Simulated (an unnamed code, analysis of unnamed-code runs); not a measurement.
**Na2MoO4 (Fd-3m): Na_i (8-fold void), q = −1**

How does the lattice of Na2MoO4 (Fd-3m) respond to Na_i (8-fold void) at charge −1, and which states lie at the filling edge? The model is a cell of 56 host atoms with 1 Na put in.

Method: plane-wave PAW DFT, PBEsol; relaxation and single points of a defect supercell at fixed charge in a uniform background, in the unnamed code.

### 1. The structure

The cell holds 57 atoms: 17 Na, 8 Mo and 32 O. Cell: a = 9.086 Å, b = 9.086 Å, c = 9.086 Å, α = 90.0°, β = 90.0°, γ = 90.0°. It derives from Na2MoO4 (space group Fd-3m). Nearest the centre at fractional (0.000, 1.000, 0.000): Na57 at 0.00 Å, Na1 at 1.97 Å, Na15 at 1.97 Å, Na6 at 1.97 Å, Na12 at 1.97 Å, O46 at 2.16 Å, O41 at 2.16 Å, O55 at 2.16 Å. The cell carries charge −1.

The host's dielectric constants go in as inputs: 2.94 for the electrons alone, 6.43 with the ions, from a response run on this crystal (DFPT, PBEsol) at that run's own cell.

The cell's shortest repeat is 9.1 Å.

The run is spin-polarised, with the moment locked to 2 μB.

### 2. Relaxation, PBEsol

Each atom starts 0.05 Å or so off its site in a random direction: a symmetric start keeps its symmetry, and would miss off-centre moves and Jahn–Teller distortions. Forces are taken at the zone centre alone. The cell holds 1 electron more than the neutral one, with a uniform background that keeps it neutral on the whole. The moment is locked at 2 μB to get this spin state; other moments, where tried, are runs of their own.

The input, qm1_M2.relax_smeared/input.yaml:

```yaml
crystal:
  lattice:
    - [9.08573038, 0.0, 0.0]
    - [0.0, 9.08573038, 0.0]
    - [0.0, 0.0, 9.08573038]
  atoms:
    - { symbol: Na, position: [0.125, 0.125, 0.125] }
    - { symbol: Na, position: [0.125, 0.625, 0.625] }
    - { symbol: Na, position: [0.625, 0.125, 0.625] }
    - { symbol: Na, position: [0.625, 0.625, 0.125] }
    - { symbol: Na, position: [0.125, 0.375, 0.375] }
    - { symbol: Na, position: [0.125, 0.875, 0.875] }
    - { symbol: Na, position: [0.625, 0.375, 0.875] }
    - { symbol: Na, position: [0.625, 0.875, 0.375] }
    - { symbol: Na, position: [0.375, 0.375, 0.125] }
    - { symbol: Na, position: [0.375, 0.875, 0.625] }
    - { symbol: Na, position: [0.875, 0.375, 0.625] }
    - { symbol: Na, position: [0.875, 0.875, 0.125] }
    - { symbol: Na, position: [0.375, 0.125, 0.375] }
    - { symbol: Na, position: [0.375, 0.625, 0.875] }
    - { symbol: Na, position: [0.875, 0.125, 0.875] }
    - { symbol: Na, position: [0.875, 0.625, 0.375] }
    - { symbol: Mo, position: [0.0, 0.0, 0.5] }
    - { symbol: Mo, position: [0.0, 0.5, 0.0] }
    - { symbol: Mo, position: [0.5, 0.0, 0.0] }
    - { symbol: Mo, position: [0.5, 0.5, 0.5] }
    - { symbol: Mo, position: [0.25, 0.25, 0.75] }
    - { symbol: Mo, position: [0.25, 0.75, 0.25] }
    - { symbol: Mo, position: [0.75, 0.25, 0.25] }
    - { symbol: Mo, position: [0.75, 0.75, 0.75] }
    - { symbol: O, position: [0.36275759, 0.36275759, 0.86275759] }
    - { symbol: O, position: [0.36275759, 0.86275759, 0.36275759] }
    - { symbol: O, position: [0.86275759, 0.36275759, 0.36275759] }
    - { symbol: O, position: [0.86275759, 0.86275759, 0.86275759] }
    - { symbol: O, position: [0.38724241, 0.11275759, 0.11275759] }
    - { symbol: O, position: [0.38724241, 0.61275759, 0.61275759] }
    - { symbol: O, position: [0.88724241, 0.11275759, 0.61275759] }
    - { symbol: O, position: [0.88724241, 0.61275759, 0.11275759] }
    - { symbol: O, position: [0.11275759, 0.11275759, 0.38724241] }
    - { symbol: O, position: [0.11275759, 0.61275759, 0.88724241] }
    - { symbol: O, position: [0.61275759, 0.11275759, 0.88724241] }
    - { symbol: O, position: [0.61275759, 0.61275759, 0.38724241] }
    - { symbol: O, position: [0.11275759, 0.38724241, 0.11275759] }
    - { symbol: O, position: [0.11275759, 0.88724241, 0.61275759] }
    - { symbol: O, position: [0.61275759, 0.38724241, 0.61275759] }
    - { symbol: O, position: [0.61275759, 0.88724241, 0.11275759] }
    - { symbol: O, position: [0.13724241, 0.13724241, 0.86275759] }
    - { symbol: O, position: [0.13724241, 0.63724241, 0.36275759] }
    - { symbol: O, position: [0.63724241, 0.13724241, 0.36275759] }
    - { symbol: O, position: [0.63724241, 0.63724241, 0.86275759] }
    - { symbol: O, position: [0.13724241, 0.36275759, 0.63724241] }
    - { symbol: O, position: [0.13724241, 0.86275759, 0.13724241] }
    - { symbol: O, position: [0.63724241, 0.36275759, 0.13724241] }
    - { symbol: O, position: [0.63724241, 0.86275759, 0.63724241] }
    - { symbol: O, position: [0.38724241, 0.38724241, 0.38724241] }
    - { symbol: O, position: [0.38724241, 0.88724241, 0.88724241] }
    - { symbol: O, position: [0.88724241, 0.38724241, 0.88724241] }
    - { symbol: O, position: [0.88724241, 0.88724241, 0.38724241] }
    - { symbol: O, position: [0.36275759, 0.13724241, 0.63724241] }
    - { symbol: O, position: [0.36275759, 0.63724241, 0.13724241] }
    - { symbol: O, position: [0.86275759, 0.13724241, 0.13724241] }
    - { symbol: O, position: [0.86275759, 0.63724241, 0.63724241] }
  supercell: [1, 1, 1]
  defects: [{ interstitial: { symbol: Na, position: [0.0, 1.0, 0.0] } }]
total_charge: -1
basis:
  ecutwfc: 420
  xc_grid: 2
hamiltonian:
  xc: pbesol
kpoints:
  mp_grid: { grid: [1, 1, 1] }
magnetization:
  spin_polarized: true
  initial_magnetization: 2
  spin_locking: { lock_magnetization: hard }
scf:
  occupations: { method: fermi_dirac, width: 0.01 }
  max_iter: 100
output:
  forces: true
  charged_corrections: { epsilon: 2.94, static_epsilon: 6.43 }
relax:
  f_tol: 0.01
  max_steps: 80
  random_displacement: { amplitude: 0.05, seed: 6313 }
checkpoint:
  write: "../qm1_M2.relax_smeared.run"
  compress: false
  write_wavefunctions: true
  write_every: 100000
```

Run with:

```bash
$ dft run input.yaml --threads 4 --pin off --max-ram 7536MiB --backend cpu --events-out ev --progress --plain --runs-dir out
```

Numbers of over 12 decimals in the logs are rounded to 6 here.

Output:

```text
[... repeated set-up lines and file paths are left out, and long positions are rounded to six places ...]
Engine: dft, aarch64-unknown-linux-gnu
Pseudopotentials: kind: paw
Pseudopotential: Na, paw, valence charge 9, recommended cutoff 420 eV (normal), Na.paw
Pseudopotential: Mo, paw, valence charge 14, recommended cutoff 420 eV (normal), Mo.paw
Pseudopotential: O, paw, valence charge 6, recommended cutoff 420 eV (normal), O.paw
Functional definition: PBEsol
  exchange = pbesol_x
  correlation = pbesol_c
Crystal: 57 atoms, lattice volume = 750.032 Å³
Basis set: ecut = 420 eV, 14771 PW (Γ), exchange–correlation on 128×128×128 points (8 copies of the dense FFT grid, shifted against one another)
Bands: 287, of which v1, the nominal top of the filled ones, is band 229 counted from 1 (228 counted from 0)
Symmetry: 1 space group operations
k-points: 1
Non-local potential: Na, projectors of the file, l = 0: 3, l = 1: 2, l = 2: 1
Non-local potential: Mo, projectors of the file, l = 0: 3, l = 1: 2, l = 2: 2, l = 3: 1
Non-local potential: O, projectors of the file, l = 0: 2, l = 1: 2, l = 2: 1
PAW form: soft (Blöchl's): semilocal exchange-correlation on the pseudo side does not see the compensation charge
PAW frozen core: Na, regenerated for the run's functional, and the local potential with it (the file was generated under x = pbe(κ = 0.804, μ = 0.219515), c = pbe(β = 0.066725))
PAW frozen core: Mo, regenerated for the run's functional, and the local potential with it (the file was generated under x = pbe(κ = 0.804, μ = 0.219515), c = pbe(β = 0.066725))
PAW frozen core: O, regenerated for the run's functional, and the local potential with it (the file was generated under x = pbe(κ = 0.804, μ = 0.219515), c = pbe(β = 0.066725))
PAW one-centre angular grid: Na, 110 points (default); XC on 64 Gauss nodes
PAW one-centre angular grid: Mo, 590 points (default); XC on 64 Gauss nodes
PAW one-centre angular grid: O, 110 points (default); XC on 64 Gauss nodes
Initial density: superposition of atomic densities (chi_scale 0.1, normalization cell, long waves kept (reshape's long-wave potential 0.44 eV rms))
Starting moments: Σ|m| = 2 μB on 57 of 57 sites
Initial wavefunctions: pseudopotential atomic-orbital guess
Functional: x = pbesol(κ = 0.804, μ = 0.123457), c = pbesol(β = 0.046)
SCF iter   1: F=—  HF=-82224.864406 eV  |F-HF|=—  |Δ(HF+E_count)|=         —  Δρ=5.40e-2 (↑5.40e-2 ↓5.34e-2)  dr2=1.97e2  dr2_m=7.66e-2  M=2.000 μB ∫|m|=2.006 μB  β_m=0.30  ethr=3.10e-3  ⟨swp⟩=6.0  Hψ=2204  notcnv=0
preconditioner: auto → Resta (q_TF=auto, 2.513 Å⁻¹)  ε∞=6.9  [insulator: Δε(μ)=0.162 eV  Ē_g=7.781 eV  σ=0.010 eV  W_gap=1.00  n_scr=202 (ndim 8)  ℏωp=18.9 eV  f_vac=0.000  D(μ)=0.06/eV (n_scr^D=0)  ε∞_Penn≈6.9]
spin=Collinear: Resta preconditioning applied to the charge; magnetization (m = ρ↑ − ρ↓) channel mixes plain (no charge-response kernel on spin).
SCF iter   2: F=—  HF=-82225.340819 eV  |F-HF|=—  |Δ(HF+E_count)|=   4.76e-1  Δρ=3.50e-2 (↑3.49e-2 ↓3.50e-2)  dr2=8.90e1  dr2_m=2.33e-2  M=2.000 μB ∫|m|=2.012 μB  β_m=0.57  ethr=3.10e-3  ⟨swp⟩=3.0  Hψ=1089  notcnv=0  defer=104
SCF iter   3: F=—  HF=-82236.618709 eV  |F-HF|=—  |Δ(HF+E_count)|=    1.13e1  Δρ=1.23e-2 (↑1.23e-2 ↓1.01e-2)  dr2=5.68e0  dr2_m=1.14e-1  M=2.000 μB ∫|m|=2.039 μB  β_m=0.74  ethr=3.10e-3  ⟨swp⟩=3.5  Hψ=1303  notcnv=0  defer=98
SCF iter   4: F=—  HF=-82236.216543 eV  |F-HF|=—  |Δ(HF+E_count)|=   4.02e-1  Δρ=5.00e-3 (↑5.00e-3 ↓3.90e-3)  dr2=7.61e-1  dr2_m=1.72e-2  M=2.000 μB ∫|m|=2.041 μB  β_m=0.78  ethr=1.24e-3  ⟨swp⟩=4.5  Hψ=1099  notcnv=0  defer=93
SCF iter   5: F=—  HF=-82236.235632 eV  |F-HF|=—  |Δ(HF+E_count)|=   1.91e-2  Δρ=2.20e-3 (↑2.20e-3 ↓1.73e-3)  dr2=1.15e-1  dr2_m=3.71e-3  M=2.000 μB ∫|m|=2.072 μB  β_m=0.89  ethr=1.66e-4  ⟨swp⟩=3.5  Hψ=1114  notcnv=0  defer=93
SCF iter   6: F=—  HF=-82236.254928 eV  |F-HF|=—  |Δ(HF+E_count)|=         —  Δρ=8.27e-4 (↑7.17e-4 ↓8.27e-4)  dr2=1.58e-2  dr2_m=4.52e-4  M=2.000 μB ∫|m|=2.087 μB  β_m=0.89  ethr=2.50e-5  ⟨swp⟩=3.5  Hψ=1024  notcnv=0  defer=93
SCF iter   7: F=—  HF=-82236.261342 eV  |F-HF|=—  |Δ(HF+E_count)|=   6.41e-3  Δρ=3.36e-4 (↑3.36e-4 ↓2.03e-4)  dr2=2.12e-3  dr2_m=1.34e-4  M=2.000 μB ∫|m|=2.090 μB  β_m=0.95  ethr=3.45e-6  ⟨swp⟩=3.0  Hψ=866  notcnv=0  defer=93
SCF iter   8: F=—  HF=-82236.262414 eV  |F-HF|=—  |Δ(HF+E_count)|=   1.07e-3  Δρ=1.95e-4 (↑1.95e-4 ↓9.90e-5)  dr2=6.10e-4  dr2_m=4.88e-5  M=2.000 μB ∫|m|=2.090 μB  β_m=0.87  ethr=4.62e-7  ⟨swp⟩=3.0  Hψ=1022  notcnv=0  defer=93
SCF iter   9: F=—  HF=-82236.262548 eV  |F-HF|=—  |Δ(HF+E_count)|=   1.34e-4  Δρ=7.71e-5 (↑7.71e-5 ↓3.16e-5)  dr2=1.02e-4  dr2_m=9.54e-6  M=2.000 μB ∫|m|=2.090 μB  β_m=0.85  ethr=1.33e-7  ⟨swp⟩=2.0  Hψ=1002  notcnv=0  defer=93
SCF iter  10: F=—  HF=-82236.262567 eV  |F-HF|=—  |Δ(HF+E_count)|=   1.95e-5  Δρ=2.75e-5 (↑2.75e-5 ↓1.46e-5)  dr2=1.52e-5  dr2_m=1.06e-6  M=2.000 μB ∫|m|=2.090 μB  β_m=0.83  ethr=2.23e-8  ⟨swp⟩=2.0  Hψ=970  notcnv=0  defer=93
SCF iter  11: F=—  HF=-82236.262569 eV  |F-HF|=—  |Δ(HF+E_count)|=   2.18e-6  Δρ=9.11e-6 (↑9.11e-6 ↓6.94e-6)  dr2=2.70e-6  dr2_m=8.77e-8  M=2.000 μB ∫|m|=2.090 μB  β_m=0.88  ethr=3.32e-9  ⟨swp⟩=2.0  Hψ=892  notcnv=0  defer=93
SCF iter  12: F=—  HF=-82236.262570 eV  |F-HF|=—  |Δ(HF+E_count)|=   4.82e-7  Δρ=5.46e-6 (↑5.46e-6 ↓2.64e-6)  dr2=7.01e-7  dr2_m=4.15e-8  M=2.000 μB ∫|m|=2.090 μB  β_m=0.86  ethr=5.89e-10  ⟨swp⟩=2.0  Hψ=951  notcnv=0  defer=93
SCF iter  13: F=—  HF=-82236.262570 eV  |F-HF|=—  |Δ(HF+E_count)|=   1.10e-7  Δρ=2.26e-6 (↑2.26e-6 ↓1.40e-6)  dr2=1.05e-7  dr2_m=6.16e-9  M=2.000 μB ∫|m|=2.090 μB  β_m=0.87  ethr=1.53e-10  ⟨swp⟩=2.0  Hψ=977  notcnv=0  defer=93
SCF iter  14: F=—  HF=-82236.262570 eV  |F-HF|=—  |Δ(HF+E_count)|=   5.02e-8  Δρ=3.13e-6 (↑3.13e-6 ↓6.01e-7)  dr2=1.88e-7  dr2_m=1.60e-8  M=2.000 μB ∫|m|=2.090 μB  β_m=0.93  ethr=2.29e-11  ⟨swp⟩=1.0  Hψ=1562  notcnv=0
SCF iter  15: F=-82236.262570 eV  HF=-82236.262570 eV  |F-HF|=9.67e-8  |Δ(HF+E_count)|=   6.58e-9  Δρ=2.44e-6 (↑2.44e-6 ↓2.23e-7)  dr2=1.11e-7  dr2_m=9.85e-9  M=2.000 μB ∫|m|=2.090 μB  ethr=2.29e-11  ⟨swp⟩=2.0  Hψ=1028  notcnv=0
SCF 1 converged in 15 iterations: F = -82236.262570 eV  dr2 = 1.11e-7
  greatest PAW one-centre occupation: 1.002 electrons in one spin orbital (limit 2), on the Na atom at site 11 (counted from 0), in its partial waves of l = 1
relax step   1: F+E_penalty+E_count = -82236.26256995 eV  Δ(F+E_penalty+E_count) = +0.000e0 eV  max|allowed force component| = 3.425e0 eV/Å  Δτ_max = 0.0000 Å  (15 SCF iters, dr2 threshold 2.50e-6 eV, accepted)
[...]
SCF iter   2: F=—  HF=-82239.365630 eV  |F-HF|=—  |Δ(HF+E_count)|=   1.62e-3  Δρ=7.77e-5 (↑7.77e-5 ↓7.11e-5)  dr2=1.16e-4  dr2_m=3.72e-6  M=2.000 μB ∫|m|=2.087 μB  β_m=0.56  ethr=1.74e-7  ⟨swp⟩=3.0  Hψ=1112  notcnv=0  defer=91
SCF iter   3: F=—  HF=-82239.365616 eV  |F-HF|=—  |Δ(HF+E_count)|=   1.33e-5  Δρ=3.12e-5 (↑3.12e-5 ↓2.46e-5)  dr2=1.94e-5  dr2_m=1.06e-6  M=2.000 μB ∫|m|=2.087 μB  β_m=0.67  ethr=2.53e-8  ⟨swp⟩=2.0  Hψ=917  notcnv=0  defer=91
SCF iter   4: F=—  HF=-82239.365624 eV  |F-HF|=—  |Δ(HF+E_count)|=   7.71e-6  Δρ=2.23e-5 (↑2.23e-5 ↓8.12e-6)  dr2=6.76e-6  dr2_m=9.68e-7  M=2.000 μB ∫|m|=2.087 μB  β_m=0.84  ethr=4.23e-9  ⟨swp⟩=2.0  Hψ=1027  notcnv=0  defer=91
SCF iter   5: F=—  HF=-82239.365629 eV  |F-HF|=—  |Δ(HF+E_count)|=   4.83e-6  Δρ=6.27e-6 (↑6.27e-6 ↓4.66e-6)  dr2=1.17e-6  dr2_m=3.16e-8  M=2.000 μB ∫|m|=2.087 μB  β_m=0.90  ethr=1.47e-9  ⟨swp⟩=2.0  Hψ=1038  notcnv=0  defer=91
SCF iter   6: F=—  HF=-82239.365629 eV  |F-HF|=—  |Δ(HF+E_count)|=   1.84e-7  Δρ=6.28e-6 (↑6.28e-6 ↓3.79e-6)  dr2=4.19e-7  dr2_m=6.32e-8  M=2.000 μB ∫|m|=2.087 μB  β_m=0.82  ethr=2.56e-10  ⟨swp⟩=2.0  Hψ=967  notcnv=0  defer=91
SCF iter   7: F=—  HF=-82239.365629 eV  |F-HF|=—  |Δ(HF+E_count)|=   1.64e-7  Δρ=2.45e-6 (↑2.45e-6 ↓8.25e-7)  dr2=5.75e-8  dr2_m=1.30e-8  M=2.000 μB ∫|m|=2.087 μB  β_m=0.91  ethr=9.14e-11  ⟨swp⟩=2.0  Hψ=828  notcnv=0  defer=91
SCF iter   8: F=—  HF=-82239.365629 eV  |F-HF|=—  |Δ(HF+E_count)|=   3.89e-8  Δρ=4.95e-7 (↑4.95e-7 ↓1.88e-7)  dr2=3.85e-9  dr2_m=3.96e-10  M=2.000 μB ∫|m|=2.087 μB  β_m=0.95  ethr=1.26e-11  ⟨swp⟩=2.0  Hψ=1038  notcnv=0  defer=91
iter 9 did not close the SCF: its close was put off for a magnetic moment that had not settled (scf_convergence_deferred on its scf_iter line)
SCF iter   9: F=-82239.365629 eV  HF=-82239.365629 eV  |F-HF|=3.57e-8  |Δ(HF+E_count)|=   5.43e-9  Δρ=1.32e-6 (↑1.32e-6 ↓2.92e-7)  dr2=3.97e-8  dr2_m=2.58e-9  M=2.000 μB ∫|m|=2.087 μB  β_m=0.92  ethr=1.00e-12  ⟨swp⟩=1.0  Hψ=1540  notcnv=0
iter 10 did not close the SCF: its close was put off for a magnetic moment that had not settled (scf_convergence_deferred on its scf_iter line)
SCF iter  10: F=-82239.365629 eV  HF=-82239.365629 eV  |F-HF|=1.36e-8  |Δ(HF+E_count)|=   1.15e-9  Δρ=8.94e-7 (↑8.94e-7 ↓7.75e-8)  dr2=1.54e-8  dr2_m=1.28e-9  M=2.000 μB ∫|m|=2.087 μB  β_m=0.96  ethr=1.00e-12  ⟨swp⟩=1.0  Hψ=1230  notcnv=0
SCF iter  11: F=—  HF=-82239.365629 eV  |F-HF|=—  |Δ(HF+E_count)|=  5.24e-10  Δρ=7.24e-8 (↑7.24e-8 ↓2.12e-8)  dr2=6.86e-11  dr2_m=9.13e-12  M=2.000 μB ∫|m|=2.087 μB  β_m=0.89  ethr=1.00e-12  ⟨swp⟩=1.0  Hψ=1230  notcnv=0
SCF iter  12: F=-82239.365629 eV  HF=-82239.365629 eV  |F-HF|=2.04e-9  |Δ(HF+E_count)|=  1.02e-10  Δρ=3.34e-7 (↑3.34e-7 ↓3.60e-8)  dr2=2.28e-9  dr2_m=1.78e-10  M=2.000 μB ∫|m|=2.087 μB  ethr=1.00e-12  ⟨swp⟩=1.0  Hψ=1156  notcnv=0
SCF 6 converged in 12 iterations: F = -82239.365629 eV  dr2 = 2.28e-9
relax step   6: F+E_penalty+E_count = -82239.36562888 eV  Δ(F+E_penalty+E_count) = -1.384e-4 eV  max|allowed force component| = 1.686e-3 eV/Å  Δτ_max = 0.0042 Å  (12 SCF iters, accepted)
NSCF: frozen V_eff on 1 k-points
the band table was solved once a step of the walk had ended and its energy, with any forces and stress, was formed, with the checks that follow a solve (2091 applications of the Hamiltonian). They found nothing against the state; [...]
SCF converged after 12 iterations
Stability checked in part: among states of this total moment the steps that led to this state did not find it unstable. No probe was made; neither looks for a lower state of another moment (fixed_total_moment; see scf.lower_state_search)
Magnetization: 2.0000 μB (230.0000 up, 228.0000 down)
Absolute magnetization: 2.0939 μB (∫|ρ↑−ρ↓|, with the PAW one-centre terms)
Spin contamination: 0.0032 ħ² per cell (⟨S²⟩ above its minimum at these occupations)
Per-site moments (μB) at R_I (Å): [(0.00156368, 0.921077), (0.00131135, 0.970837), (0.00131398, 0.971003), [... 54 left out ...]
Free energy (F): -82239.365629 eV
Harris-Foulkes:  -82239.365629 eV  (|F-HF|=2.04e-9)
Internal energy: -82239.344669 eV  (E = F + TS)
E sigma→0 (E₀):  -82239.355149 eV
Entropy (-TS):   -0.020960 eV (-0.368 meV/atom)
Fermi energy:    8.829822 (↑ 8.829822, ↓ 6.737056) eV
--- Per-component energies (eV) ---
  E_band       = -5616.226990
  E_kinetic    = 11166.283038
  E_local      = -42486.225023  (includes V_loc(G=0)·N_el)
  E_nonlocal   = 4669.752449
  E_hartree    = 14821.826775
  E_xc         = -4440.463027
  E_vxc        = -5658.003234  (∫ρ·V_xc dr)
  E_paw        = -34324.826853  (= ΣΔE_a)
  E_vpaw       = -2951.768356  (= ΣTr[D̂ρ^β])
  E_aug_tail   = 0.080531  (compensation charges beyond the density's cutoff)
  E_ewald      = -31649.505961
  E_core_change = 3.733402  (= ΣΔE_core)
  E_smearing   = -0.020960  (= −TS)
  E_closure    = 0.000000  (closes the sum)
  E_deformation_potential = -14.272951  (in the stress; not in F)
  Σ components = -82239.365629   (vs F -82239.365629, Δ=0.00e0)
--- Forces (eV/Å), atoms counted from 1 ---
  atom   1  Na     0.00010259    -0.00040917    -0.00013643
  atom   2  Na    -0.00043463    -0.00022207    -0.00037801
  [... 3 atoms left out ...]
  atom   6  Na    -0.00004542     0.00031194     0.00008999
  [... 5 atoms left out ...]
  atom  12  Na     0.00028508    -0.00014014    -0.00044593
  [... 2 atoms left out ...]
  atom  15  Na     0.00020393    -0.00023527    -0.00012705
  [... 12 atoms left out ...]
  atom  28  O     -0.00063837    -0.00016374    -0.00048958
  [... 8 atoms left out ...]
  atom  37  O      0.00042554    -0.00071864    -0.00024690
  [... 3 atoms left out ...]
  atom  41  O      0.00059746     0.00080223    -0.00044104
  [... 4 atoms left out ...]
  atom  46  O      0.00057050    -0.00051325     0.00053495
  [... 8 atoms left out ...]
  atom  55  O     -0.00096756     0.00063575     0.00081639
  [... 1 atom left out ...]
  atom  57  Na    -0.00025211     0.00018350     0.00000613
  max |Σ_I F_I| component: 2.74e-5 eV/Å
--- Charged-cell corrections in eV (Makov–Payne, q = -1.000 e, ε = 6.430) ---
  F (periodic)     = -82239.365629  (uncorrected; the corrections below are reported, never added to it)
  E_corr1          = +0.349668  (monopole, q²α_M/2εL)
  F Makov-Payne    = -82239.015961  (F + E_corr1; no measured alignment; for a localised charge, not one spread in a band: unchecked)
  no potential alignment in this run, which stands beside a crystal: run the host's input off dft write-host-input, and read the two finished runs by dft place-levels (neither reads a slab, a wire or a sheet, whose cell leaves a vacuum)
--- Band table (eV) ---
  k-point 0 ↑: bands = ["-55.6025", "-55.5633", "-55.5630", "-55.5627", [... 279 left out ...] "14.3697", "14.3698", "14.5005", "14.5308"]
  k-point 0 ↓: bands = ["-55.4925", "-55.4135", "-55.4130", "-55.4125", [... 279 left out ...] "14.3980", "14.3980", "14.5272", "14.5545"]
--- Relaxed structure (6 steps of the walk, 6 accepted, 0 SCFs on fresh bases) ---
  F+E_penalty+E_count = -82239.36562888 eV   max|allowed force component| = 1.686e-3 eV/Å
  atoms:
    - { symbol: Na, position: [0.148814, 0.149148, 0.149558] }
    - { symbol: Na, position: [0.125877, 0.621472, 0.622015] }
    [... 3 atoms left out ...]
    - { symbol: Na, position: [0.148956, 0.851489, 0.851940] }
    [... 5 atoms left out ...]
    - { symbol: Na, position: [0.851330, 0.851612, 0.149598] }
    [... 2 atoms left out ...]
    - { symbol: Na, position: [0.851407, 0.149087, 0.852126] }
    [... 12 atoms left out ...]
    - { symbol: O, position: [0.865044, 0.865120, 0.865645] }
    [... 8 atoms left out ...]
    - { symbol: O, position: [0.115465, 0.390327, 0.116111] }
    [... 3 atoms left out ...]
    - { symbol: O, position: [0.135292, 0.135393, 0.865660] }
    [... 4 atoms left out ...]
    - { symbol: O, position: [0.135339, 0.865113, 0.135960] }
    [... 8 atoms left out ...]
    - { symbol: O, position: [0.865094, 0.135337, 0.135850] }
    [... 1 atom left out ...]
    - { symbol: Na, position: [0.000254, 0.000159, 0.000759] }
```

Elapsed: 92 s, on 4 threads of Arm Neoverse V2, shared host; peak memory 1.6 GiB; 5.9 min of CPU time.

Step by step:

| step | energy less that of the first step (eV) | largest force component (eV/Å) |
| --- | --- | --- |
| 1 | 0.0000 | 3.4249 |
| 2 | -1.9959 | 1.3548 |
| 3 | -2.9820 | 0.3832 |
| 4 | -3.1005 | 0.0381 |
| 5 | -3.1029 | 0.0135 |
| 6 | -3.1031 | 0.0017 |

The atoms that moved most (Å, from the sites as typed, ahead of the random displacement, the mean shift of all atoms taken out):

| atom | dx | dy | dz | length |
| --- | --- | --- | --- | --- |
| Na6 | 0.216 | -0.216 | -0.217 | 0.375 |
| Na12 | -0.217 | -0.215 | 0.216 | 0.374 |
| Na1 | 0.215 | 0.217 | 0.216 | 0.374 |
| Na15 | -0.216 | 0.216 | -0.215 | 0.374 |
| Na5 | 0.007 | 0.034 | 0.035 | 0.049 |
| Na10 | 0.034 | -0.006 | -0.034 | 0.049 |
| Na8 | -0.034 | -0.007 | 0.034 | 0.049 |
| Na7 | -0.034 | 0.034 | -0.006 | 0.049 |

The largest force component ends at 0.0017 eV/Å, within the tolerance of 0.01 eV/Å. The energy fell by 3.10 eV, counted from the randomly displaced start.

Neighbours of Na57 at the end:

| atom | distance (Å) |
| --- | --- |
| O46 | 2.126 |
| O28 | 2.126 |
| O41 | 2.126 |
| O55 | 2.127 |
| Na6 | 2.341 |
| Na12 | 2.341 |
| Na1 | 2.341 |
| Na15 | 2.342 |

(Part 1 of 2 ends here.)

[Logs are printed without paths, hosts, clocks, repeated set-up lines and the standing remarks that a program may print on its own settings, such as how far it seeks lower states.]

[Hosts, paths, dates, database ids (printed as entryN), source tags and the programs' standing remarks are cut or masked in the printed files.]

[A defect's name tells the site on which it was built; relaxed atoms can leave that site.]

[For some hosts the program warned that the k-mesh of the response run may be too coarse for force constants and the static dielectric constant; such warnings are not shown here.]
